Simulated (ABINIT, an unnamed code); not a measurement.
# Quasiparticle gap of H (Cmce) in ABINIT, part 3 of 3

Wanted: ground state, empty states, screening and self-energy for H (Cmce).

ABINIT 10.8.3.22 (patched build); PBEsol and many-body steps on it, plane waves. Known limits of the many-body steps: not at the basis limit; coarse k mesh.

So far. Step 3 (Bands along the symmetry lines): The gap is 9.148 eV, as in the run before at this level. Step 4 (Empty states on the mesh, 4×4×2 mesh, 100 bands): On this mesh the gap is 9.148 eV.

### 5. Screening, 4×4×2 mesh, 92 bands, screening to 176.9 eV

The RPA dielectric matrix is built and inverted for each q.

This step: RPA screening on PBEsol, plane waves, norm-conserving pseudopotentials.

The input, run.abi:

```
acell 3*1.0 Angstrom
rprim 
  2.623481379900 -2.566904816800 0.000000000000
  2.623481379900 2.566904816800 0.000000000000
  0.000000000000 0.000000000000 4.141818000000
ntypat 1
znucl 1
natom 4
typat 1 1 1 1
xred 
  0.953295630000 0.046704370000 0.068508890000
  0.453295630000 0.546704370000 0.431491110000
  0.546704370000 0.453295630000 0.568508890000
  0.046704370000 0.953295630000 0.931491110000
pp_dirpath "pseudos"
pseudos "H.upf"
ecut 32
ngkpt 4 4 2
nshiftk 1
shiftk 0 0 0
kptopt 1
chksymbreak 0
istwfk *1
occopt 1
irdwfk 1
optdriver 3
nband 92
ecuteps 6.5
inclvkb 2
awtr 1
symchi 1
indata_prefix "in"
outdata_prefix "out"
tmpdata_prefix "tmp"
```

Command:

```sh
abinit run.abi > log
```

Numbers of over 12 decimals in the logs are rounded to 6 here.

Log:

```text
.Version 10.8.3.22 of ABINIT. v10.8.2 released Aug 2026.

 Symmetries : space group Cm c a (# 64); Bravais oC (1-face-center ortho.)
[... echo of the input left out ...]
== DATASET  1 ==================================================================
-   mpi_nproc: 1, omp_nthreads: -1 (-1 if OMP is not activated)

--- !DatasetInfo
iteration_state: {dtset: 1, }
dimensions: {natom: 4, nkpt: 14, mband: 92, nsppol: 1, nspinor: 1, nspden: 1, mpw: 3296, }
cutoff_energies: {ecut:  32.0, pawecutdg:  -1.0, }
electrons: {nelect:   4.00000000E+00, charge:   0.00000000E+00, occopt:   1.00000000E+00, tsmear:   1.00000000E-02, }

 SCREENING: Calculation of the susceptibility and dielectric matrices

 Based on a program developped by R.W. Godby, V. Olevano, G. Onida, and L. Reining.
 Incorporated in ABINIT by V. Olevano, G.-M. Rignanese, and M. Torrent.
.Using double precision arithmetic ; gwpc =  8

[... cell and pseudopotentials left out ...]
--------------------------------------------------------------------------------

 ==== K-mesh for the wavefunctions ====
 Number of points in the irreducible wedge :    14
[... list of points left out ...]
 Together with  8 symmetry operations and time-reversal symmetry
 yields    32 points in the full Brillouin Zone.

 ==== Q-mesh for the screening function ====
 Number of points in the irreducible wedge :    14
[... list of points left out ...]
 Together with  8 symmetry operations and time-reversal symmetry
 yields    32 points in the full Brillouin Zone.

 setmesh: FFT mesh size selected  =    30x   30x   32
          total number of points  =        28800

 vcoul_init : cutoff-mode = AUXILIARY_FUNCTION
 q-points for optical limit:   1
     1)      0.000010    0.000020    0.000030

- screening: taking advantage of time-reversal symmetry
- Maximum band index for partially occupied states nbvw = 2
- Remaining bands to be divided among processors   nbcw = 90
- Number of bands treated by each node ~90

 Number of electrons calculated from density =    4.0000; Expected =    4.0000
 average of density, n =  0.010626
 r_s =    2.8218
 omega_plasma =    9.9434 [eV]

 calculating chi0 at frequencies [eV] :
  1    0.000000E+00    0.000000E+00
  2    0.000000E+00    9.943354E+00

--------------------------------------------------------------------------------
  q-point number  1        q = ( 0.000000, 0.000000, 0.000000) [r.l.u.]
--------------------------------------------------------------------------------
[... chi0 elements left out ...]
 For q-point:  0.000010 0.000020 0.000030
  dielectric constant =   1.3815
  dielectric constant without local fields =   1.5020

  Average fulfillment of the sum rule on Im[epsilon] for q-point    1 :     90.20  [%]
[... wings left out ...]
  q-point number  2        q = ( 0.250000, 0.000000, 0.000000) [r.l.u.]
--------------------------------------------------------------------------------
[... chi0 elements left out ...]
  Average fulfillment of the sum rule on Im[epsilon] for q-point    2 :     95.56  [%]

 [... 12 further q-points ...]
```

This step gave:

| Property | Result |
| --- | --- |
| ε∞ with local fields, on this mesh, along the program's q direction | 1.381 |
| the same without local fields | 1.502 |
| plasma frequency | 9.943 eV |
| plane waves in the screening matrix | 277 |

Local fields lower ε∞ by 8 %. On a Γ-centred mesh this coarse the value itself is usually too large, while a short band sum pulls it down.

### 6. Self-energy, 4×4×2 mesh, 92 bands, screening to 176.9 eV

The self-energy is evaluated for the states that the input lists, and the levels follow from it, in one-shot runs by the linearised quasiparticle equation.

This step: G0W0 on PBEsol, plane waves, norm-conserving pseudopotentials.

Edit run.abi of step 5 so:

```diff
@@ -25,8 +25,17 @@
 irdwfk 1
-optdriver 3
+optdriver 4
 nband 92
+gwcalctyp 0
+ecutsigx 32
+symsigma 1
+nkptgw 2
+kptgw 
+  0.0000000000 0.0000000000 0.0000000000
+  0.5000000000 0.0000000000 0.5000000000
+bdgw 
+  1 4
+  1 4
 ecuteps 6.5
-inclvkb 2
-awtr 1
-symchi 1
+irdscr 1
+ppmodel 1
 indata_prefix "in"
```

Command:

```sh
abinit run.abi > log
```

Log:

```text
.Version 10.8.3.22 of ABINIT. v10.8.2 released Aug 2026.

 Symmetries : space group Cm c a (# 64); Bravais oC (1-face-center ortho.)
[... echo of the input left out ...]
== DATASET  1 ==================================================================
-   mpi_nproc: 1, omp_nthreads: -1 (-1 if OMP is not activated)

--- !DatasetInfo
iteration_state: {dtset: 1, }
dimensions: {natom: 4, nkpt: 14, mband: 92, nsppol: 1, nspinor: 1, nspden: 1, mpw: 3296, }
cutoff_energies: {ecut:  32.0, pawecutdg:  -1.0, }
electrons: {nelect:   4.00000000E+00, charge:   0.00000000E+00, occopt:   1.00000000E+00, tsmear:   1.00000000E-02, }

 SIGMA: Calculation of the GW corrections

 Based on a program developped by R.W. Godby, V. Olevano, G. Onida, and L. Reining.
 Incorporated in ABINIT by V. Olevano, G.-M. Rignanese, and M. Torrent.
.Using double precision arithmetic ; gwpc =  8

[... cell and pseudopotentials left out ...]
--------------------------------------------------------------------------------

 ==== K-mesh for the wavefunctions ====
 Number of points in the irreducible wedge :    14
[... list of points left out ...]
 Together with  8 symmetry operations and time-reversal symmetry
 yields    32 points in the full Brillouin Zone.

 ==== Q-mesh for screening function ====
 Number of points in the irreducible wedge :    14
[... list of points left out ...]
 Together with  8 symmetry operations and time-reversal symmetry
 yields    32 points in the full Brillouin Zone.

 vcoul_init : cutoff-mode = AUXILIARY_FUNCTION
 q-points for optical limit:   1
     1)      0.000010    0.000020    0.000030
 setmesh: FFT mesh size selected  =    36x   36x   40
          total number of points  =        51840

 Number of electrons calculated from density =    4.0000; Expected =    4.0000
 average of density, n =  0.010626
 r_s =    2.8218
 omega_plasma =    9.9434 [eV]

 === KS Band Gaps ===
  >>>> For spin  1
   Minimum direct gap =   9.7715 [eV], located at k-point      :   0.5000  0.0000  0.5000
   Fundamental gap    =   9.1479 [eV], Top of valence bands at :   0.0000  0.0000  0.0000
                                       Bottom of conduction at :   0.5000  0.0000  0.5000
 SIGMA fundamental parameters:
 PLASMON POLE MODEL  1
 number of plane-waves for SigmaX                 3251
 number of plane-waves for SigmaC and W            277
 number of plane-waves for wavefunctions          3251
 number of bands                                    92
 number of independent spin polarizations            1
 number of spinorial components                      1
 number of k-points in IBZ                          14
 number of q-points in IBZ                          14
 number of symmetry operations                       8
 number of k-points in BZ                           32
 number of q-points in BZ                           32
 number of frequencies for dSigma/dE                 9
 frequency step for dSigma/dE [eV]                0.25
 number of omega for Sigma on real axis              0
 max omega for Sigma on real axis  [eV]           0.00
 zcut for avoiding poles [eV]                     0.10

 EPSILON^-1 parameters (SCR file):
 dimension of the eps^-1 matrix on file            277
 dimension of the eps^-1 matrix used               277
 number of plane-waves for wavefunctions          3251
 number of bands                                    92
 number of q-points in IBZ                          14
 number of frequencies                               2
 number of real frequencies                          1
 number of imag frequencies                          1

 matrix elements of self-energy operator (all in [eV])

 Perturbative Calculation

--- !SelfEnergy_ee
iteration_state: {dtset: 1, }
kpoint     : [   0.000,    0.000,    0.000, ]
spin       : 1
KS_gap     :   11.299
QP_gap     :   17.767
Delta_QP_KS:    6.468
data: !SigmaeeData |
     Band     E0 <VxcDFT>   SigX SigC(E0)      Z dSigC/dE  Sig(E)    E-E0       E
        1 -10.164 -10.554 -16.615   1.001   0.855  -0.170 -14.880  -4.326 -14.490
        2  -8.345 -12.528 -18.089   0.851   0.858  -0.166 -16.567  -4.039 -12.385
        3   2.953  -6.473  -2.230  -1.574   0.910  -0.099  -4.044   2.429   5.383
        4   4.260  -6.867  -3.237  -1.670   0.902  -0.109  -5.099   1.767   6.027

--- !SelfEnergy_ee
iteration_state: {dtset: 1, }
kpoint     : [   0.500,    0.000,    0.500, ]
spin       : 1
KS_gap     :    9.771
QP_gap     :   15.798
Delta_QP_KS:    6.027
data: !SigmaeeData |
     Band     E0 <VxcDFT>   SigX SigC(E0)      Z dSigC/dE  Sig(E)    E-E0       E
        1  -8.969 -11.881 -17.638   0.909   0.857  -0.167 -16.034  -4.153 -13.122
        2  -8.969 -11.881 -17.638   0.909   0.857  -0.167 -16.034  -4.153 -13.122
        3   0.802  -5.191  -1.695  -1.458   0.919  -0.088  -3.317   1.874   2.676
        4   0.802  -5.191  -1.695  -1.458   0.919  -0.088  -3.317   1.874   2.676

== END DATASET(S) ==============================================================
================================================================================

 -outvars: echo values of variables after computation  --------
           etotal      0.0000000000E+00
            nband          92
             nkpt          14
          spgroup          64
 [... the other variables as echoed above ...]

 Calculation completed.
```

This step gave:

| Quantity | Value |
| --- | --- |
| G0W0 gap on the points computed | 15.06 eV |
| starting gap on the mesh | 9.148 eV |
| k of the valence top | 0, 0, 0 |
| k of the conduction bottom | 0.5, 0, 0.5 |
| Z at the valence top | 0.858 |
| Z at the conduction bottom | 0.919 |
| least direct G0W0 gap on the computed points | 15.80 eV |

The gap on the mesh goes from 9.15 eV to 15.06 eV, a correction of +5.91 eV.

Limits: finite bands, cutoff and mesh; coarse k mesh. v1 is the top filled band, c1 the lowest empty one. The levels before and after the correction (eV, zero at the valence-band top of each column):

```tsv
	conduction bottom	valence top
Kohn-Sham	9.15	0.00
G0W0	15.06	0.00
```

```tsv
	level	energy (eV)
Kohn-Sham	Γ v2	-1.819
Kohn-Sham	Γ v1	0.000
Kohn-Sham	Γ c1	11.299
Kohn-Sham	Γ c2	12.605
Kohn-Sham	(0.5 0 0.5) v2-v1	-0.623
Kohn-Sham	(0.5 0 0.5) c1-c2	9.148
G0W0	Γ v2	-2.105
G0W0	Γ v1	0.000
G0W0	Γ c1	17.768
G0W0	Γ c2	18.412
G0W0	(0.5 0 0.5) v2-v1	-0.737
G0W0	(0.5 0 0.5) c1-c2	15.061
```

### 8. What came out

```yaml
pbesol_gap: 9.15 eV, indirect
g0w0_gap_on_the_mesh: 15.06 eV
gw_settings: 4×4×2 mesh, 92 bands, screening to 176.9 eV, Godby-Needs plasmon pole
known_limits: not at the basis limit; coarse k mesh
```

In words: G0W0 moves the gap on the mesh from 9.15 eV to 15.06 eV (+5.91 eV), with Z of 0.86 and 0.92 at the edges. Local fields lower the RPA ε∞ on this mesh from 1.50 to 1.38; a Γ-centred mesh this coarse tends to raise both, most where the direct gap is narrow, while a short band sum lowers them. Only 2 of the mesh's irreducible points were corrected, so a valley elsewhere could overtake. The dearest step here is «empty states on the mesh». Bands and cutoff are finite, so the gap is not at the basis limit. The miss can reach some tenths of an eV and take either sign; the mesh is an error of its own. In the G0W0 run levels were corrected at 2 k points alone, so a gap called «on the mesh» is the least over those, and an edge elsewhere would be missed. The 4×4×2 mesh is coarse for this cell, which bears on the long-range parts of exchange and screening.

[Paths, hosts, dates, memory and timing lines, banners, echoed tables and standing remarks are left out of the program output.]

[Logs are printed without paths, hosts, clocks, repeated set-up lines and the standing remarks that a program may print on its own settings, such as how far it seeks lower states.]

[Runs of the session that timed out or met a known fault of the program may be left out.]

[Hosts, paths, dates, database ids (printed as entryN), source tags and the programs' standing remarks are cut or masked in the printed files.]

[G0W0 gaps are taken among the corrected bands and points alone; a level outside them can change the order at an edge.]

[Where the unnamed code stands beside ABINIT at settings called matched, ABINIT's density can come from a denser mesh and the files from another edition; pairs whose starting gaps differed by over 0.03 eV were left out, so agreement reads better than it is.]
